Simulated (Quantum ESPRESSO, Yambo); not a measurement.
# InP (F-43m): Bethe-Salpeter spectra with Yambo, part 2 of 3

Wanted: excitons and ε₂ of InP (F-43m).

Quantum ESPRESSO 7.5 and Yambo 5.3.0; PBE and many-body steps on it, plane waves. Known limits of the many-body steps: not at the basis limit; mesh may overstate the screening; no spin-orbit coupling; coarse k mesh; bindings not settled in the k mesh.

So far. Step 4 (Screening and self-energy, 4×4×4 mesh, 223 bands …): The gap on the mesh goes from 0.69 eV to 1.38 eV, a correction of +0.70 eV. Step 5 (Excitons): The lowest state lies at 1.338 eV, 0.044 eV under the direct gap.

### Step 6. Triplet (no exchange term)

Level of this step: Bethe-Salpeter equation on PBE with a scissors shift, plane waves, norm-conserving pseudopotentials (Yambo).

bse4.in reads:

```
optics
bss
bse
em1s
dipoles
rim_cut
RandQpts= 1000000
RandGvec= 1 RL
Chimod= "HARTREE"
BSKmod= "SEX"
BSEmod= "resonant"
BSSmod= "d"
BSENGexx= 1 RL
BSENGBlk= 6 Ry
% BSEQptR
 1 | 1 |
%
% BSEBands
 11 | 18 |
%
% BEnRange
 0 | 5 | eV
%
% BDmRange
 0.1 | 0.1 | eV
%
BEnSteps= 101
% BLongDir
 1 | 0 | 0 |
%
% BndsRnXs
 1 | 110 |
%
NGsBlkXs= 6 Ry
% LongDrXs
 1 | 1 | 1 |
%
% KfnQP_E
 0.696 | 1.0 | 1.0 |
%
WRbsWF
```

On the command line:

```sh
$ OMP_NUM_THREADS=1 mpirun -n 8 yambo -F bse4.in -J bse4,bse3_W -C bse4 > bse4.log
```

Log:

```text
 Yambo, version 5.3.0

 [02] CORE Variables Setup
 =========================

  [... cell, symmetries and grids as in the set-up ...]

  [02.05] Energies & Occupations
  ==============================

  [X] === General ===
  [X] Electronic Temperature                        :  0.000000  0.000000 [eV K]
  [X] Bosonic    Temperature                        :  0.000000  0.000000 [eV K]
  [X] Finite Temperature mode                       : no
  [X] El. density                                   :  0.51453E+24 [cm-3]
  [X] Fermi Level                                   :  8.260446 [eV]

  [X] === Gaps and Widths ===
  [X] Conduction Band Min                           :  0.686429 [eV]
  [X] Valence Band Max                              :  0.000000 [eV]
  [X] Filled Bands                                  :  13
  [X] Empty Bands                                   :   14  223
  [X] Direct Gap                                    :  0.686429 [eV]
  [X] Direct Gap localized at k                     :  1
  [X] Indirect Gap                                  :  0.686429 [eV]
  [X] Indirect Gap between kpts                     :  1  1
  [X] Last valence band width                       :  2.892736 [eV]
  [X] 1st conduction band width                     :  3.606219 [eV]

 [03] Transferred momenta grid and indexing
 ==========================================

 IBZ Q-points                                      :   8
 BZ  Q-points                                      :   64

 K/Q-points units:
 rlu = crystal or reduced units; cc = cartesian coordinates; iku = interal k-units

 Q [1]          [rlu]:  0.000000  0.000000  0.000000
 Q [2]          [rlu]:  0.92257E-17  0.92257E-17  0.25000
 Q [3]          [rlu]: -0.18451E-16 -0.18451E-16 -0.50000
[...]
[K+QP] Valence Band Max                           :  0.000000 [eV]
  [K+QP] Filled Bands                               :  13
  [K+QP] Empty Bands                                :   14  223
  [K+QP] Direct Gap                                 :  1.382429 [eV]
  [K+QP] Direct Gap localized at k                  :  1
  [K+QP] Indirect Gap                               :  1.382429 [eV]
  [K+QP] Indirect Gap between kpts                  :  1  1
  [K+QP] Last valence band width                    :  2.892736 [eV]
  [K+QP] 1st conduction band width                  :  3.606219 [eV]

  [coarse-grid] Minimum Bare Gap        [ev]:  0.686429
  [coarse-grid] Minimum Gap Correction  [ev]:  0.696000

  Eqp @ K [1]
  -115.0261  -73.5032  -73.5032  -73.5032  -14.1962  -14.1962  -14.1962  -14.0476
   -14.0476     -11.4915    -0.149563E-8 -0.148236E-8   0.00000      1.38243      4.78473      4.78473
    4.78473   9.26916  10.10296  10.10296  11.91476  11.91476  11.91476  14.60202
[...]
Eqp @ K [2]
[...]
Eqp @ K [3]
[...]
Eqp @ K [4]
[...]
Eqp @ K [5]
[...]
[... 2 further k-points ...]
  Eqp @ K [8]
[...]
6.90638  10.85067  11.94087  12.73318  12.74697  15.17819  17.38507  18.04839
   18.14978  18.27282  19.20055  19.68189  22.61001  24.59484  24.64579  25.08573

 [06] Dipoles
 ============

  [06.01] Setup: observables and procedures
  =========================================

  [WARNING] [r,Vnl^pseudo] included in position and velocity dipoles.

  [WARNING] In case H contains other non local terms, these are neglected

 [07] Static Dielectric Matrix
 =============================

    [08.01.05.02] Main kernel loop
    ==============================

    [08.01.05.03] Wave-Function Phases
    ==================================

    [BSE] WF phases found       :  52.79948 [o/o]

   [08.01.06] BSE solver(s) @q1
   ============================

   [SLK-Digonalization]  Pools        :  2
   [SLK-Digonalization]  BLACS grid   :  2  2

   [08.01.07] Diago Solver @q1
   ===========================

 [11] Game Over & Game summary
```

The lowest triplet lies at 1.312 eV; without spin-orbit coupling triplets are dark, so no spectrum is read.

The program warns that the window of bands cuts a degenerate level, which breaks the symmetry of states and spectrum.

### Step 7. Beyond Tamm-Dancoff

bse5.in, as its differences from bse4.in of step 6:

```diff
@@ -10,5 +10,5 @@
 BSKmod= "SEX"
-BSEmod= "resonant"
+BSEmod= "coupling"
 BSSmod= "d"
-BSENGexx= 1 RL
+BSENGexx= 30 Ry
 BSENGBlk= 6 Ry
```

On the command line:

```sh
$ OMP_NUM_THREADS=1 mpirun -n 8 yambo -F bse5.in -J bse5,bse3_W -C bse5 > bse5.log
```

Log:

```text
 Yambo, version 5.3.0

 [02] CORE Variables Setup
 =========================

  [... cell, symmetries and grids as in the set-up ...]

  [02.05] Energies & Occupations
  ==============================

  [X] === General ===
  [X] Electronic Temperature                        :  0.000000  0.000000 [eV K]
  [X] Bosonic    Temperature                        :  0.000000  0.000000 [eV K]
  [X] Finite Temperature mode                       : no
  [X] El. density                                   :  0.51453E+24 [cm-3]
  [X] Fermi Level                                   :  8.260446 [eV]

  [X] === Gaps and Widths ===
  [X] Conduction Band Min                           :  0.686429 [eV]
  [X] Valence Band Max                              :  0.000000 [eV]
  [X] Filled Bands                                  :  13
  [X] Empty Bands                                   :   14  223
  [X] Direct Gap                                    :  0.686429 [eV]
  [X] Direct Gap localized at k                     :  1
  [X] Indirect Gap                                  :  0.686429 [eV]
  [X] Indirect Gap between kpts                     :  1  1
  [X] Last valence band width                       :  2.892736 [eV]
  [X] 1st conduction band width                     :  3.606219 [eV]

 [03] Transferred momenta grid and indexing
 ==========================================

 IBZ Q-points                                      :   8
 BZ  Q-points                                      :   64

 K/Q-points units:
 rlu = crystal or reduced units; cc = cartesian coordinates; iku = interal k-units

 Q [1]          [rlu]:  0.000000  0.000000  0.000000
 Q [2]          [rlu]:  0.92257E-17  0.92257E-17  0.25000
 Q [3]          [rlu]: -0.18451E-16 -0.18451E-16 -0.50000
[...]
[K+QP] Filled Bands                               :  13
  [K+QP] Empty Bands                                :   14  223
  [K+QP] Direct Gap                                 :  1.382429 [eV]
  [K+QP] Direct Gap localized at k                  :  1
  [K+QP] Indirect Gap                               :  1.382429 [eV]
  [K+QP] Indirect Gap between kpts                  :  1  1
  [K+QP] Last valence band width                    :  2.892736 [eV]
  [K+QP] 1st conduction band width                  :  3.606219 [eV]

  [coarse-grid] Minimum Bare Gap        [ev]:  0.686429
  [coarse-grid] Minimum Gap Correction  [ev]:  0.696000

  Eqp @ K [1]
  -115.0261  -73.5032  -73.5032  -73.5032  -14.1962  -14.1962  -14.1962  -14.0476
   -14.0476     -11.4915    -0.149563E-8 -0.148236E-8   0.00000      1.38243      4.78473      4.78473
    4.78473   9.26916  10.10296  10.10296  11.91476  11.91476  11.91476  14.60202
[...]
Eqp @ K [2]
[...]
Eqp @ K [3]
[...]
Eqp @ K [4]
[...]
Eqp @ K [5]
[...]
[... 2 further k-points ...]
  Eqp @ K [8]
[...]
6.90638  10.85067  11.94087  12.73318  12.74697  15.17819  17.38507  18.04839
   18.14978  18.27282  19.20055  19.68189  22.61001  24.59484  24.64579  25.08573

 [06] Dipoles
 ============

  [06.01] Setup: observables and procedures
  =========================================

  [WARNING] [r,Vnl^pseudo] included in position and velocity dipoles.

  [WARNING] In case H contains other non local terms, these are neglected

 [07] Static Dielectric Matrix
 =============================

    [08.01.05.02] Main kernel loop
    ==============================

    [08.01.05.03] Wave-Function Phases
    ==================================

    [BSE] WF phases found       :  52.79948 [o/o]

   [08.01.06] BSE solver(s) @q1
   ============================

   [SLK-Digonalization]  Pools        :  2
   [SLK-Digonalization]  BLACS grid   :  2  2

   [08.01.07] Diago Solver @q1
   ===========================

   [WARNING] Parallel non-herm diag not yet implemented. Switching to LK

 [11] Game Over & Game summary
```

This step gave:

```yaml
transitions_in_the_window: 960
direct_gap_of_the_transition_levels: 1.382 eV
lowest_state: 1.337 eV
first_strong_exciton_over_a_fiftieth_of_the_strongest_listed: 1.337 eV
binding_of_the_lowest_state_below_the_direct_gap: 0.04563 eV
coulomb_term_of_one_mesh_cell: 0.06381 eV
```

The binding is 0.72 times the screened Coulomb term of one mesh cell (0.06 eV), so it is not shown settled.

The lowest state lies at 1.337 eV, 0.046 eV under the direct gap.

The program warns that the window of bands cuts a degenerate level, which breaks the symmetry of states and spectrum.

### Step 8. Finite momentum (q 2)

bse6.in reads:

```
optics
bss
bse
em1s
dipoles
rim_cut
RandQpts= 1000000
RandGvec= 1 RL
Chimod= "HARTREE"
BSKmod= "SEX"
BSEmod= "resonant"
BSSmod= "d"
BSENGexx= 30 Ry
BSENGBlk= 6 Ry
% BSEQptR
 2 | 2 |
%
% BSEBands
 11 | 18 |
%
% BEnRange
 0 | 4 | eV
%
% BDmRange
 0.1 | 0.1 | eV
%
BEnSteps= 81
% BLongDir
 1 | 0 | 0 |
%
% BndsRnXs
 1 | 110 |
%
NGsBlkXs= 6 Ry
% LongDrXs
 1 | 1 | 1 |
%
% KfnQP_E
 0.696 | 1.0 | 1.0 |
%
WRbsWF
```

On the command line:

```sh
$ OMP_NUM_THREADS=1 mpirun -n 8 yambo -F bse6.in -J bse6,bse3_W -C bse6 > bse6.log
```

Log:

```text
 Yambo, version 5.3.0

 [02] CORE Variables Setup
 =========================

  [... cell, symmetries and grids as in the set-up ...]

  [02.05] Energies & Occupations
  ==============================

  [X] === General ===
  [X] Electronic Temperature                        :  0.000000  0.000000 [eV K]
  [X] Bosonic    Temperature                        :  0.000000  0.000000 [eV K]
  [X] Finite Temperature mode                       : no
  [X] El. density                                   :  0.51453E+24 [cm-3]
[...]
=========================================

  [WARNING] [r,Vnl^pseudo] included in position and velocity dipoles.

  [WARNING] In case H contains other non local terms, these are neglected

 [07] Static Dielectric Matrix
 =============================

    [08.01.05.02] Main kernel loop
    ==============================

    [08.01.05.03] Wave-Function Phases
    ==================================

    [BSE] WF phases found       :  52.79948 [o/o]

   [08.01.06] BSE solver(s) @q2
   ============================

   [SLK-Digonalization]  Pools        :  2
   [SLK-Digonalization]  BLACS grid   :  2  2

   [08.01.07] Diago Solver @q2
   ===========================

 [11] Game Over & Game summary
```

Numbers from this step:

```yaml
transitions_in_the_window: 960
lowest_state: 1.891 eV
first_strong_exciton_over_a_fiftieth_of_the_strongest_listed: 2.456 eV
```

The lowest state lies at 1.891 eV.

The program warns that the window of bands cuts a degenerate level, which breaks the symmetry of states and spectrum.

### Step 9. Finite momentum (q 3)

bse7.in, as its differences from bse6.in of step 8:

```diff
@@ -15,3 +15,3 @@
 % BSEQptR
- 2 | 2 |
+ 3 | 3 |
 %
```

On the command line:

```sh
$ OMP_NUM_THREADS=1 mpirun -n 8 yambo -F bse7.in -J bse7,bse3_W -C bse7 > bse7.log
```

Log:

```text
 Yambo, version 5.3.0

 [02] CORE Variables Setup
 =========================

  [... cell, symmetries and grids as in the set-up ...]

  [02.05] Energies & Occupations
  ==============================

  [X] === General ===
  [X] Electronic Temperature                        :  0.000000  0.000000 [eV K]
  [X] Bosonic    Temperature                        :  0.000000  0.000000 [eV K]
  [X] Finite Temperature mode                       : no
  [X] El. density                                   :  0.51453E+24 [cm-3]
[...]
=========================================

  [WARNING] [r,Vnl^pseudo] included in position and velocity dipoles.

  [WARNING] In case H contains other non local terms, these are neglected

 [07] Static Dielectric Matrix
 =============================

    [08.01.05.02] Main kernel loop
    ==============================

    [08.01.05.03] Wave-Function Phases
    ==================================

    [BSE] WF phases found       :  52.79948 [o/o]

   [08.01.06] BSE solver(s) @q3
   ============================

   [SLK-Digonalization]  Pools        :  2
   [SLK-Digonalization]  BLACS grid   :  2  2

   [08.01.07] Diago Solver @q3
   ===========================

 [11] Game Over & Game summary
```

This step gave:

* transitions in the window: 960
* lowest state: 2.126 eV
* first strong exciton (over a fiftieth of the strongest listed): 2.158 eV

The lowest state lies at 2.126 eV.

Longitudinal response along q; broadening 0.1 eV; transition window only; momentum transfer q number 3. Limits: finite bands, cutoff and mesh; mesh may overstate the screening; no spin-orbit coupling; coarse k mesh; exciton not shown settled in the k mesh. Table of ε₂ by photon energy; read off at these points:

| photon energy (eV) | BSE | no electron-hole interaction |
| --- | --- | --- |
| 0.00 | 0.00944 | 0.00933 |
| 0.10 | 0.00971 | 0.0096 |
| 0.20 | 0.0100 | 0.00988 |
| 0.30 | 0.0103 | 0.0102 |
| 0.45 | 0.0108 | 0.0106 |
| 0.55 | 0.0112 | 0.0110 |
| 0.65 | 0.0115 | 0.0114 |
| 0.75 | 0.0119 | 0.0117 |
| 0.85 | 0.0124 | 0.0122 |
| 0.95 | 0.0128 | 0.0126 |
| 1.10 | 0.0136 | 0.0134 |
| 1.20 | 0.0142 | 0.0140 |
| 1.30 | 0.0149 | 0.0147 |
| 1.40 | 0.0157 | 0.0155 |
| 1.50 | 0.0166 | 0.0165 |
| 1.60 | 0.0178 | 0.0178 |
| 1.75 | 0.0206 | 0.0208 |
| 1.85 | 0.0240 | 0.0246 |
| 1.95 | 0.0312 | 0.0323 |
| 2.05 | 0.0511 | 0.0529 |
| 2.15 | 0.0891 | 0.106 |
| 2.25 | 0.0590 | 0.0879 |
| 2.40 | 0.0333 | 0.0386 |
| 2.50 | 0.0301 | 0.0315 |
| 2.60 | 0.0298 | 0.0293 |
| 2.70 | 0.0309 | 0.0291 |
| 2.80 | 0.0329 | 0.0301 |
| 2.90 | 0.0360 | 0.0318 |
| 3.05 | 0.0441 | 0.0365 |
| 3.15 | 0.0550 | 0.0419 |
| 3.25 | 0.0798 | 0.0520 |
| 3.35 | 0.144 | 0.0758 |
| 3.40 | 0.168 | 0.0942 |
| 3.45 | 0.150 | 0.102 |
| 3.55 | 0.121 | 0.0981 |
| 3.70 | 0.221 | 0.189 |
| 3.80 | 0.346 | 0.355 |
| 3.90 | 0.360 | 0.385 |
| 4.00 | 0.224 | 0.256 |

The program warns that the window of bands cuts a degenerate level, which breaks the symmetry of states and spectrum.

### Step 10. RPA with local fields (no direct term)

bse8.in reads:

```
optics
bss
bse
em1s
dipoles
rim_cut
RandQpts= 1000000
RandGvec= 1 RL
Chimod= "HARTREE"
BSKmod= "HARTREE"
BSEmod= "resonant"
BSSmod= "h"
BSENGexx= 30 Ry
BSENGBlk= 6 Ry
% BSEQptR
 1 | 1 |
%
% BSEBands
 11 | 20 |
%
% BEnRange
 0 | 6 | eV
%
% BDmRange
 0.1 | 0.1 | eV
%
BEnSteps= 121
% BLongDir
 1 | 0 | 0 |
%
% BndsRnXs
 1 | 110 |
%
NGsBlkXs= 6 Ry
% LongDrXs
 1 | 1 | 1 |
%
% KfnQP_E
 0.696 | 1.0 | 1.0 |
%
BSHayTrs= -0.02
```

On the command line:

```sh
$ OMP_NUM_THREADS=1 mpirun -n 8 yambo -F bse8.in -J bse8,bse3_W -C bse8 > bse8.log
```

Log:

```text
 Yambo, version 5.3.0

 [02] CORE Variables Setup
 =========================

  [... cell, symmetries and grids as in the set-up ...]

  [02.05] Energies & Occupations
  ==============================

  [X] === General ===
  [X] Electronic Temperature                        :  0.000000  0.000000 [eV K]
  [X] Bosonic    Temperature                        :  0.000000  0.000000 [eV K]
  [X] Finite Temperature mode                       : no
  [X] El. density                                   :  0.51453E+24 [cm-3]
[...]
=============================================

   [BSE] Exchange components :   965

   [08.01.06] Main kernel loop
   ===========================

  [08.02] BSE solver(s) @q1
  =========================

  [08.03] Haydock Solver in the optics basis @q1 using the hermitian scheme
  =========================================================================

  Accuracy (requested)      : -0.020000 [o/o]

  [WARNING] [EPS_extend] Possible inaccuracy in the EPS prolungation

  [WARNING] [EPS_extend] Possible inaccuracy in the EPS prolungation

  [WARNING] [EPS_extend] Possible inaccuracy in the EPS prolungation
  Iterations                :   35

 [11] Game Over & Game summary
```

Numbers from this step:

- transitions in the window: 1344
- direct gap of the transition levels: 1.382 eV

The program warns that the window of bands cuts a degenerate level, which breaks the symmetry of states and spectrum.

### Step 11. Window without empty bands

bse9.in reads:

```
optics
bss
bse
em1s
dipoles
rim_cut
RandQpts= 1000000
RandGvec= 1 RL
Chimod= "HARTREE"
BSKmod= "SEX"
BSEmod= "resonant"
BSSmod= "d"
BSENGexx= 30 Ry
BSENGBlk= 6 Ry
% BSEQptR
 1 | 1 |
%
% BSEBands
 12 | 13 |
%
% BEnRange
 0 | 4 | eV
%
% BDmRange
 0.1 | 0.1 | eV
%
BEnSteps= 81
% BLongDir
 1 | 0 | 0 |
%
% BndsRnXs
 1 | 110 |
%
NGsBlkXs= 6 Ry
% LongDrXs
 1 | 1 | 1 |
%
% KfnQP_E
 0.696 | 1.0 | 1.0 |
%
WRbsWF
```

On the command line:

```sh
$ OMP_NUM_THREADS=1 mpirun -n 8 yambo -F bse9.in -J bse9,bse3_W -C bse9 > bse9.log
```

Log:

```text
 Yambo, version 5.3.0

 [02] CORE Variables Setup
 =========================

  [... cell, symmetries and grids as in the set-up ...]

  [02.05] Energies & Occupations
  ==============================

  [X] === General ===
  [X] Electronic Temperature                        :  0.000000  0.000000 [eV K]
  [X] Bosonic    Temperature                        :  0.000000  0.000000 [eV K]
  [X] Finite Temperature mode                       : no
  [X] El. density                                   :  0.51453E+24 [cm-3]
  [X] Fermi Level                                   :  8.260446 [eV]

  [X] === Gaps and Widths ===
  [X] Conduction Band Min                           :  0.686429 [eV]
  [X] Valence Band Max                              :  0.000000 [eV]
  [X] Filled Bands                                  :  13
  [X] Empty Bands                                   :   14  223
  [X] Direct Gap                                    :  0.686429 [eV]
  [X] Direct Gap localized at k                     :  1
  [X] Indirect Gap                                  :  0.686429 [eV]
  [X] Indirect Gap between kpts                     :  1  1
  [X] Last valence band width                       :  2.892736 [eV]
  [X] 1st conduction band width                     :  3.606219 [eV]

 [03] Transferred momenta grid and indexing
 ==========================================

 IBZ Q-points                                      :   8
 BZ  Q-points                                      :   64

 K/Q-points units:
 rlu = crystal or reduced units; cc = cartesian coordinates; iku = interal k-units

 Q [1]          [rlu]:  0.000000  0.000000  0.000000
 Q [2]          [rlu]:  0.92257E-17  0.92257E-17  0.25000
 Q [3]          [rlu]: -0.18451E-16 -0.18451E-16 -0.50000
[...]
[K+QP] 1st conduction band width                  :  3.606219 [eV]

  [coarse-grid] Minimum Bare Gap        [ev]:  0.686429
  [coarse-grid] Minimum Gap Correction  [ev]:  0.000000

  Eqp @ K [1]
  -115.0261  -73.5032  -73.5032  -73.5032  -14.1962  -14.1962  -14.1962  -14.0476
   -14.0476     -11.4915    -0.149563E-8 -0.148236E-8   0.00000     0.686429      4.08873      4.08873
    4.08873   8.57316   9.40696   9.40696  11.21876  11.21876  11.21876  13.90602
[...]
Eqp @ K [2]
[...]
Eqp @ K [3]
[...]
Eqp @ K [4]
[...]
Eqp @ K [5]
[...]
[... 2 further k-points ...]
  Eqp @ K [8]
[...]
6.21038  10.15467  11.24487  12.03718  12.05097  14.48219  16.68907  17.35239
   17.45378  17.57682  18.50455  18.98589  21.91401  23.89884  23.94979  24.38973

 [06] Dipoles
 ============

  [06.01] Setup: observables and procedures
  =========================================

  [RD./bse3_W//ndb.dipoles]-------------------------------------------------------
   Brillouin Zone Q/K grids (IBZ/BZ)                :    8   64    8   64
   RL vectors                                       :   5029 [WF]
   Electronic Temperature                           :  0.000000 [K]
   Bosonic    Temperature                           :  0.000000 [K]
   DIP band range                                   :    1  110
   DIP band range limits                            :  13  14
   DIP e/h energy range                             : -1.000000 -1.000000 [eV]
   RL vectors in the sum                            :   5029
   [r,Vnl] included                                 : yes
   Bands ordered                                    : yes
   Direct v evaluation                              : no
   Approach used                                    : G-space v
   Dipoles computed                                 : R V P [G-space]
   Wavefunctions                                    : Perdew, Burke & Ernzerhof(X)+Perdew, Burke & Ernzerhof(C)

[ERROR] STOP signal received while in[08.01.01] Transition pre-analysis @q1
[ERROR] The whole BSE has zero dimension !
```

The run stopped with an error.

The program's words: [ERROR] STOP signal received while in[08.01.01] Transition pre-analysis @q1 [ERROR] The whole BSE has zero dimension !

The fault put into this input: window without empty bands.

[end of part 2 of 3]

[Paths, hosts, dates, memory and timing lines, banners, echoed tables and standing remarks are left out of the program output.]

[Logs are printed without paths, hosts, clocks, repeated set-up lines and the standing remarks that a program may print on its own settings, such as how far it seeks lower states.]

[Runs of the session that timed out or met a known fault of the program may be left out.]

[Hosts, paths, dates, database ids (printed as entryN), source tags and the programs' standing remarks are cut or masked in the printed files.]
